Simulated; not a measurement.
# Preparing Li9S3N (Pm-3m) as a host crystal, part 2 of 3

Aim: the runs on the perfect crystal Li9S3N (Pm-3m) that a defect calculation needs first.

Plane-wave PAW DFT, PBEsol; single point of the host's primitive cell on a dense mesh (the session's first sound run).

So far: Starting point; Primitive cell on a dense mesh; Self-consistent run.

## 4. Defect free supercell relaxed from its symmetric sites

This cell, the one that will hold the defects, is built from the relaxed host. Its coarser k-points can move the atoms a little, so it is relaxed from the symmetric sites, as the reference for the test of stability.

This step: plane-wave PAW DFT, PBEsol; relaxation of the defect-free supercell from its symmetric sites.

File pristine.symmetric/input.yaml:

```yaml
crystal:
  lattice:
    - [10.9094560367, 5.4547280184, 0.0]
    - [-5.4547280184, 5.4547280184, 0.0]
    - [0.0, 0.0, 10.9094560367]
  atoms:
    - { symbol: Li, position: [0.0, 0.2169627367, 0.3915186316] }
    - { symbol: Li, position: [0.3333333333, 0.8836294034, 0.3915186316] }
    - { symbol: Li, position: [0.6666666667, 0.55029607, 0.3915186316] }
    - { symbol: Li, position: [0.1446418244, 0.0723209122, 0.1084813684] }
    - { symbol: Li, position: [0.4779751577, 0.7389875789, 0.1084813684] }
    - { symbol: Li, position: [0.8113084911, 0.4056542455, 0.1084813684] }
    - { symbol: Li, position: [0.1886915089, 0.5943457545, 0.3915186316] }
    - { symbol: Li, position: [0.5220248423, 0.2610124211, 0.3915186316] }
    - { symbol: Li, position: [0.8553581756, 0.9276790878, 0.3915186316] }
    - { symbol: Li, position: [0.0, 0.7830372633, 0.1084813684] }
    - { symbol: Li, position: [0.3333333333, 0.44970393, 0.1084813684] }
    - { symbol: Li, position: [0.6666666667, 0.1163705966, 0.1084813684] }
    - { symbol: Li, position: [0.0, 0.2169627367, 0.1084813684] }
    - { symbol: Li, position: [0.3333333333, 0.8836294034, 0.1084813684] }
    - { symbol: Li, position: [0.6666666667, 0.55029607, 0.1084813684] }
    - { symbol: Li, position: [0.1886915089, 0.5943457545, 0.1084813684] }
    - { symbol: Li, position: [0.5220248423, 0.2610124211, 0.1084813684] }
    - { symbol: Li, position: [0.8553581756, 0.9276790878, 0.1084813684] }
    - { symbol: Li, position: [0.0, 0.5, 0.25] }
    - { symbol: Li, position: [0.3333333333, 0.1666666667, 0.25] }
    - { symbol: Li, position: [0.6666666667, 0.8333333333, 0.25] }
    - { symbol: Li, position: [0.0, 0.7830372633, 0.3915186316] }
    - { symbol: Li, position: [0.3333333333, 0.44970393, 0.3915186316] }
    - { symbol: Li, position: [0.6666666667, 0.1163705966, 0.3915186316] }
    - { symbol: Li, position: [0.1446418244, 0.0723209122, 0.3915186316] }
    - { symbol: Li, position: [0.4779751577, 0.7389875789, 0.3915186316] }
    - { symbol: Li, position: [0.8113084911, 0.4056542455, 0.3915186316] }
    - { symbol: S, position: [0.0, 0.5, 0.0] }
    - { symbol: S, position: [0.3333333333, 0.1666666667, 0.0] }
    - { symbol: S, position: [0.6666666667, 0.8333333333, 0.0] }
    - { symbol: S, position: [0.1666666667, 0.3333333333, 0.25] }
    - { symbol: S, position: [0.5, 0.0, 0.25] }
    - { symbol: S, position: [0.8333333333, 0.6666666667, 0.25] }
    - { symbol: S, position: [0.1666666667, 0.8333333333, 0.25] }
    - { symbol: S, position: [0.5, 0.5, 0.25] }
    - { symbol: S, position: [0.8333333333, 0.1666666667, 0.25] }
    - { symbol: "N", position: [0.0, 0.0, 0.0] }
    - { symbol: "N", position: [0.3333333333, 0.6666666667, 0.0] }
    - { symbol: "N", position: [0.6666666667, 0.3333333333, 0.0] }
    - { symbol: Li, position: [0.0, 0.2169627367, 0.8915186316] }
    - { symbol: Li, position: [0.3333333333, 0.8836294034, 0.8915186316] }
    - { symbol: Li, position: [0.6666666667, 0.55029607, 0.8915186316] }
    - { symbol: Li, position: [0.1446418244, 0.0723209122, 0.6084813684] }
    - { symbol: Li, position: [0.4779751577, 0.7389875789, 0.6084813684] }
    - { symbol: Li, position: [0.8113084911, 0.4056542455, 0.6084813684] }
    - { symbol: Li, position: [0.1886915089, 0.5943457545, 0.8915186316] }
    - { symbol: Li, position: [0.5220248423, 0.2610124211, 0.8915186316] }
    - { symbol: Li, position: [0.8553581756, 0.9276790878, 0.8915186316] }
    - { symbol: Li, position: [0.0, 0.7830372633, 0.6084813684] }
    - { symbol: Li, position: [0.3333333333, 0.44970393, 0.6084813684] }
    - { symbol: Li, position: [0.6666666667, 0.1163705966, 0.6084813684] }
    - { symbol: Li, position: [0.0, 0.2169627367, 0.6084813684] }
    - { symbol: Li, position: [0.3333333333, 0.8836294034, 0.6084813684] }
    - { symbol: Li, position: [0.6666666667, 0.55029607, 0.6084813684] }
    - { symbol: Li, position: [0.1886915089, 0.5943457545, 0.6084813684] }
    - { symbol: Li, position: [0.5220248423, 0.2610124211, 0.6084813684] }
    - { symbol: Li, position: [0.8553581756, 0.9276790878, 0.6084813684] }
    - { symbol: Li, position: [0.0, 0.5, 0.75] }
    - { symbol: Li, position: [0.3333333333, 0.1666666667, 0.75] }
    - { symbol: Li, position: [0.6666666667, 0.8333333333, 0.75] }
    - { symbol: Li, position: [0.0, 0.7830372633, 0.8915186316] }
    - { symbol: Li, position: [0.3333333333, 0.44970393, 0.8915186316] }
    - { symbol: Li, position: [0.6666666667, 0.1163705966, 0.8915186316] }
    - { symbol: Li, position: [0.1446418244, 0.0723209122, 0.8915186316] }
    - { symbol: Li, position: [0.4779751577, 0.7389875789, 0.8915186316] }
    - { symbol: Li, position: [0.8113084911, 0.4056542455, 0.8915186316] }
    - { symbol: S, position: [0.0, 0.5, 0.5] }
    - { symbol: S, position: [0.3333333333, 0.1666666667, 0.5] }
    - { symbol: S, position: [0.6666666667, 0.8333333333, 0.5] }
    - { symbol: S, position: [0.1666666667, 0.3333333333, 0.75] }
    - { symbol: S, position: [0.5, 0.0, 0.75] }
    - { symbol: S, position: [0.8333333333, 0.6666666667, 0.75] }
    - { symbol: S, position: [0.1666666667, 0.8333333333, 0.75] }
    - { symbol: S, position: [0.5, 0.5, 0.75] }
    - { symbol: S, position: [0.8333333333, 0.1666666667, 0.75] }
    - { symbol: "N", position: [0.0, 0.0, 0.5] }
    - { symbol: "N", position: [0.3333333333, 0.6666666667, 0.5] }
    - { symbol: "N", position: [0.6666666667, 0.3333333333, 0.5] }
basis:
  ecutwfc: 420
  xc_grid: 2
hamiltonian:
  xc: pbesol
kpoints:
  mp_grid: { grid: [1, 1, 1] }
scf:
  occupations: { method: fermi_dirac, width: 0.01 }
  max_iter: 80
output:
  forces: true
relax:
  f_tol: 0.01
  max_steps: 60
  escape_saddle: false
checkpoint:
  write: "../pristine.symmetric.run"
  compress: false
  write_wavefunctions: false
  write_every: 100000
```

Launch:

```console
dft run input.yaml --threads 4 --pin off --max-ram 7536MiB --backend cpu --events-out ev --progress --plain --runs-dir out
```

Numbers of over 12 decimals in the logs are rounded to 6 here.

Output:

```text
[... repeated set-up lines and file paths are left out, and long positions are rounded to six places ...]
[...]
Crystal: 78 atoms, lattice volume = 973.802 Å³
Basis set: ecut = 420 eV, 19067 PW (Γ), exchange–correlation on 180×108×150 points (8 copies of the dense FFT grid, shifted against one another)
Bands: 228, of which v1, the nominal top of the filled ones, is band 150 counted from 1 (149 counted from 0)
Symmetry: 48 space group operations
[...]
k-points: 1
[...]
SCF iter   1: F=—  HF=-29241.120308 eV  |F-HF|=—  |Δ(HF+E_count)|=         —  Δρ=4.46e-3  dr2=1.79e-1  ethr=1.77e-3  ⟨swp⟩=7.0  Hψ=1100  notcnv=0  defer=32
[...]
SCF iter   6: F=-29241.045215 eV  HF=-29241.045215 eV  |F-HF|=1.79e-8  |Δ(HF+E_count)|=   2.37e-7  Δρ=2.59e-6  dr2=8.67e-8  ethr=7.07e-10  ⟨swp⟩=2.0  Hψ=536  notcnv=0
SCF 1 converged in 6 iterations: F = -29241.045215 eV  dr2 = 8.67e-8
[...]
relax step   1: F+E_penalty+E_count = -29241.04521546 eV  Δ(F+E_penalty+E_count) = +0.000e0 eV  max|allowed force component| = 6.525e-2 eV/Å  Δτ_max = 0.0000 Å  (6 SCF iters, dr2 threshold 2.50e-6 eV, accepted)
[... the SCF cycles and remarks between the steps are left out from here to the last step ...]
relax step   2: F+E_penalty+E_count = -29241.05736847 eV  Δ(F+E_penalty+E_count) = -1.215e-2 eV  max|allowed force component| = 2.485e-2 eV/Å  Δτ_max = 0.0081 Å  (6 SCF iters, dr2 threshold 2.66e-7 eV, accepted)
SCF iter   1: F=—  HF=-29241.061181 eV  |F-HF|=—  |Δ(HF+E_count)|=         —  Δρ=4.38e-4  dr2=1.57e-3  ethr=6.34e-6  ⟨swp⟩=5.0  Hψ=524  notcnv=0  defer=74
[...]
SCF iter   6: F=-29241.060543 eV  HF=-29241.060543 eV  |F-HF|=2.95e-10  |Δ(HF+E_count)|=   5.06e-9  Δρ=2.17e-7  dr2=4.53e-10  ethr=2.58e-12  ⟨swp⟩=1.0  Hψ=479  notcnv=0
SCF 3 converged in 6 iterations: F = -29241.060543 eV  dr2 = 4.53e-10
relax step   3: F+E_penalty+E_count = -29241.06054314 eV  Δ(F+E_penalty+E_count) = -3.175e-3 eV  max|allowed force component| = 8.804e-3 eV/Å  Δτ_max = 0.0077 Å  (6 SCF iters, accepted)
SCF converged after 6 iterations
Free energy (F): -29241.060543 eV
[...]
Internal energy: -29241.060543 eV  (E = F + TS)
E sigma→0 (E₀):  -29241.060543 eV
Fermi energy:    4.908247 eV
[...]
--- Forces (eV/Å), atoms counted from 1 ---
  atom   1  Li    -0.00483314     0.00483314     0.00424943
  atom   2  Li    -0.00483314     0.00483314     0.00424943
  atom   3  Li    -0.00483314     0.00483314     0.00424943
  atom   4  Li     0.00285048     0.00285048    -0.00880364
  atom   5  Li     0.00285048     0.00285048    -0.00880364
  atom   6  Li     0.00285048     0.00285048    -0.00880364
  atom   7  Li    -0.00285048    -0.00285048     0.00880364
  atom   8  Li    -0.00285048    -0.00285048     0.00880364
  atom   9  Li    -0.00285048    -0.00285048     0.00880364
  atom  10  Li     0.00483314    -0.00483314    -0.00424943
  atom  11  Li     0.00483314    -0.00483314    -0.00424943
  atom  12  Li     0.00483314    -0.00483314    -0.00424943
  atom  13  Li    -0.00483314     0.00483314    -0.00424943
  atom  14  Li    -0.00483314     0.00483314    -0.00424943
  atom  15  Li    -0.00483314     0.00483314    -0.00424943
  atom  16  Li    -0.00285048    -0.00285048    -0.00880364
  atom  17  Li    -0.00285048    -0.00285048    -0.00880364
  atom  18  Li    -0.00285048    -0.00285048    -0.00880364
  atom  19  Li    -0.00000000     0.00000000    -0.00000000
  atom  20  Li     0.00000000     0.00000000     0.00000000
  atom  21  Li    -0.00000000     0.00000000     0.00000000
  atom  22  Li     0.00483314    -0.00483314     0.00424943
  atom  23  Li     0.00483314    -0.00483314     0.00424943
  atom  24  Li     0.00483314    -0.00483314     0.00424943
  atom  25  Li     0.00285048     0.00285048     0.00880364
  atom  26  Li     0.00285048     0.00285048     0.00880364
  atom  27  Li     0.00285048     0.00285048     0.00880364
  atom  28  S     -0.00000000     0.00000000     0.00000000
  atom  29  S      0.00000000     0.00000000     0.00000000
  atom  30  S      0.00000000    -0.00000000     0.00000000
  atom  31  S      0.00000000     0.00000000    -0.00000000
  atom  32  S      0.00000000    -0.00000000     0.00000000
  atom  33  S      0.00000000     0.00000000     0.00000000
  atom  34  S     -0.00000000    -0.00000000     0.00000000
  atom  35  S      0.00000000     0.00000000     0.00000000
  atom  36  S      0.00000000    -0.00000000     0.00000000
  atom  37  N     -0.00000000     0.00000000     0.00000000
  atom  38  N      0.00000000     0.00000000    -0.00000000
  atom  39  N      0.00000000    -0.00000000     0.00000000
  atom  40  Li    -0.00483314     0.00483314     0.00424943
[...]
atom  67  S      0.00000000     0.00000000     0.00000000
  atom  68  S      0.00000000     0.00000000    -0.00000000
  atom  69  S      0.00000000    -0.00000000    -0.00000000
  atom  70  S      0.00000000     0.00000000     0.00000000
  atom  71  S      0.00000000    -0.00000000    -0.00000000
  atom  72  S     -0.00000000    -0.00000000     0.00000000
  atom  73  S      0.00000000    -0.00000000     0.00000000
  atom  74  S      0.00000000     0.00000000     0.00000000
  atom  75  S      0.00000000    -0.00000000    -0.00000000
  atom  76  N      0.00000000    -0.00000000    -0.00000000
  atom  77  N     -0.00000000    -0.00000000     0.00000000
  atom  78  N     -0.00000000     0.00000000     0.00000000
  max |Σ_I F_I| component: 1.99e-17 eV/Å
--- Relaxed structure (3 steps of the walk, 3 accepted, 0 SCFs on fresh bases) ---
  F+E_penalty+E_count = -29241.06054314 eV   max|allowed force component| = 8.804e-3 eV/Å
  atoms:
    - { symbol: Li, position: [2.7755575615628914e-17, 0.217596, 0.392670] }
    - { symbol: Li, position: [0.333333, 0.884262, 0.392670] }
    - { symbol: Li, position: [0.666667, 0.550929, 0.392670] }
    - { symbol: Li, position: [0.144003, 0.072002, 0.109461] }
    - { symbol: Li, position: [0.477336, 0.738668, 0.109461] }
    - { symbol: Li, position: [0.810670, 0.405335, 0.109461] }
    - { symbol: Li, position: [0.189330, 0.594665, 0.390539] }
    - { symbol: Li, position: [0.522664, 0.261332, 0.390539] }
    - { symbol: Li, position: [0.855997, 0.927998, 0.390539] }
    - { symbol: Li, position: [5.551115123125783e-17, 0.782404, 0.107330] }
    - { symbol: Li, position: [0.333333, 0.449071, 0.107330] }
    - { symbol: Li, position: [0.666667, 0.115738, 0.107330] }
    - { symbol: Li, position: [2.7755575615628914e-17, 0.217596, 0.107330] }
    - { symbol: Li, position: [0.333333, 0.884262, 0.107330] }
    - { symbol: Li, position: [0.666667, 0.550929, 0.107330] }
    - { symbol: Li, position: [0.189330, 0.594665, 0.109461] }
    - { symbol: Li, position: [0.522664, 0.261332, 0.109461] }
    - { symbol: Li, position: [0.855997, 0.927998, 0.109461] }
    - { symbol: Li, position: [0.0, 0.500000, 0.250000] }
    - { symbol: Li, position: [0.333333, 0.166667, 0.250000] }
    - { symbol: Li, position: [0.666667, 0.833333, 0.250000] }
    - { symbol: Li, position: [5.551115123125783e-17, 0.782404, 0.392670] }
    - { symbol: Li, position: [0.333333, 0.449071, 0.392670] }
    - { symbol: Li, position: [0.666667, 0.115738, 0.392670] }
    - { symbol: Li, position: [0.144003, 0.072002, 0.390539] }
    - { symbol: Li, position: [0.477336, 0.738668, 0.390539] }
    - { symbol: Li, position: [0.810670, 0.405335, 0.390539] }
    - { symbol: S, position: [0.0, 0.500000, 0] }
    - { symbol: S, position: [0.333333, 0.166667, 0] }
    - { symbol: S, position: [0.666667, 0.833333, 0] }
    - { symbol: S, position: [0.166667, 0.333333, 0.250000] }
    - { symbol: S, position: [0.500000, 0.0, 0.250000] }
    - { symbol: S, position: [0.833333, 0.666667, 0.250000] }
    - { symbol: S, position: [0.166667, 0.833333, 0.250000] }
    - { symbol: S, position: [0.500000, 0.500000, 0.250000] }
    - { symbol: S, position: [0.833333, 0.166667, 0.250000] }
    - { symbol: N, position: [0, 0, 0] }
    - { symbol: N, position: [0.333333, 0.666667, 0] }
    - { symbol: N, position: [0.666667, 0.333333, 0] }
    - { symbol: Li, position: [2.7755575615628914e-17, 0.217596, 0.892670] }
    - { symbol: Li, position: [0.333333, 0.884262, 0.892670] }
    - { symbol: Li, position: [0.666667, 0.550929, 0.892670] }
    - { symbol: Li, position: [0.144003, 0.072002, 0.609461] }
    - { symbol: Li, position: [0.477336, 0.738668, 0.609461] }
    - { symbol: Li, position: [0.810670, 0.405335, 0.609461] }
    - { symbol: Li, position: [0.189330, 0.594665, 0.890539] }
    - { symbol: Li, position: [0.522664, 0.261332, 0.890539] }
    - { symbol: Li, position: [0.855997, 0.927998, 0.890539] }
    - { symbol: Li, position: [5.551115123125783e-17, 0.782404, 0.607330] }
    - { symbol: Li, position: [0.333333, 0.449071, 0.607330] }
    - { symbol: Li, position: [0.666667, 0.115738, 0.607330] }
    - { symbol: Li, position: [2.7755575615628914e-17, 0.217596, 0.607330] }
    - { symbol: Li, position: [0.333333, 0.884262, 0.607330] }
    - { symbol: Li, position: [0.666667, 0.550929, 0.607330] }
    - { symbol: Li, position: [0.189330, 0.594665, 0.609461] }
    - { symbol: Li, position: [0.522664, 0.261332, 0.609461] }
    - { symbol: Li, position: [0.855997, 0.927998, 0.609461] }
    - { symbol: Li, position: [0.0, 0.500000, 0.750000] }
    - { symbol: Li, position: [0.333333, 0.166667, 0.750000] }
    - { symbol: Li, position: [0.666667, 0.833333, 0.750000] }
    - { symbol: Li, position: [5.551115123125783e-17, 0.782404, 0.892670] }
    - { symbol: Li, position: [0.333333, 0.449071, 0.892670] }
    - { symbol: Li, position: [0.666667, 0.115738, 0.892670] }
    - { symbol: Li, position: [0.144003, 0.072002, 0.890539] }
    - { symbol: Li, position: [0.477336, 0.738668, 0.890539] }
    - { symbol: Li, position: [0.810670, 0.405335, 0.890539] }
    - { symbol: S, position: [0.0, 0.500000, 0.500000] }
    - { symbol: S, position: [0.333333, 0.166667, 0.500000] }
    - { symbol: S, position: [0.666667, 0.833333, 0.500000] }
    - { symbol: S, position: [0.166667, 0.333333, 0.750000] }
    - { symbol: S, position: [0.500000, 0.0, 0.750000] }
    - { symbol: S, position: [0.833333, 0.666667, 0.750000] }
    - { symbol: S, position: [0.166667, 0.833333, 0.750000] }
    - { symbol: S, position: [0.500000, 0.500000, 0.750000] }
    - { symbol: S, position: [0.833333, 0.166667, 0.750000] }
    - { symbol: N, position: [0, 0, 0.500000] }
    - { symbol: N, position: [0.333333, 0.666667, 0.500000] }
    - { symbol: N, position: [0.666667, 0.333333, 0.500000] }
```

The job ended after 7.5 s (4 threads of Intel Xeon Platinum 8488C (Sapphire Rapids), shared host; peak memory 1.1 GiB).

The steps of the relaxation:

```csv
step,energy less that of the first step (eV),largest force component (eV/Å)
1,0.0000,0.0652
2,-0.0122,0.0248
3,-0.0153,0.0088
```

The run keeps the 48 symmetry operations that it works with, so distortions that break them were not tested.

The atoms that moved most (Å):

```csv
atom,dx,dy,dz,length
Li42,-0.003,0.003,0.013,0.013
Li62,0.003,-0.003,0.013,0.013
Li3,-0.003,0.003,0.013,0.013
Li23,0.003,-0.003,0.013,0.013
Li15,-0.003,0.003,-0.013,0.013
Li11,0.003,-0.003,-0.013,0.013
Li54,-0.003,0.003,-0.013,0.013
Li50,0.003,-0.003,-0.013,0.013
```

First to last step the energy falls by 0.015 eV; the largest move, 0.013 Å, is that of Li42 and 23 other atoms alike.

[end of part 2 of 3]

[Logs are printed without paths, hosts, clocks, repeated set-up lines and the standing remarks that a program may print on its own settings, such as how far it seeks lower states.]

[Hosts, paths, dates, database ids (printed as entryN), source tags and the programs' standing remarks are cut or masked in the printed files.]

[Runs of the host that timed out are not shown.]

[For some hosts the program warned that the k-mesh of the response run may be too coarse for force constants and the static dielectric constant; such warnings are not always shown.]
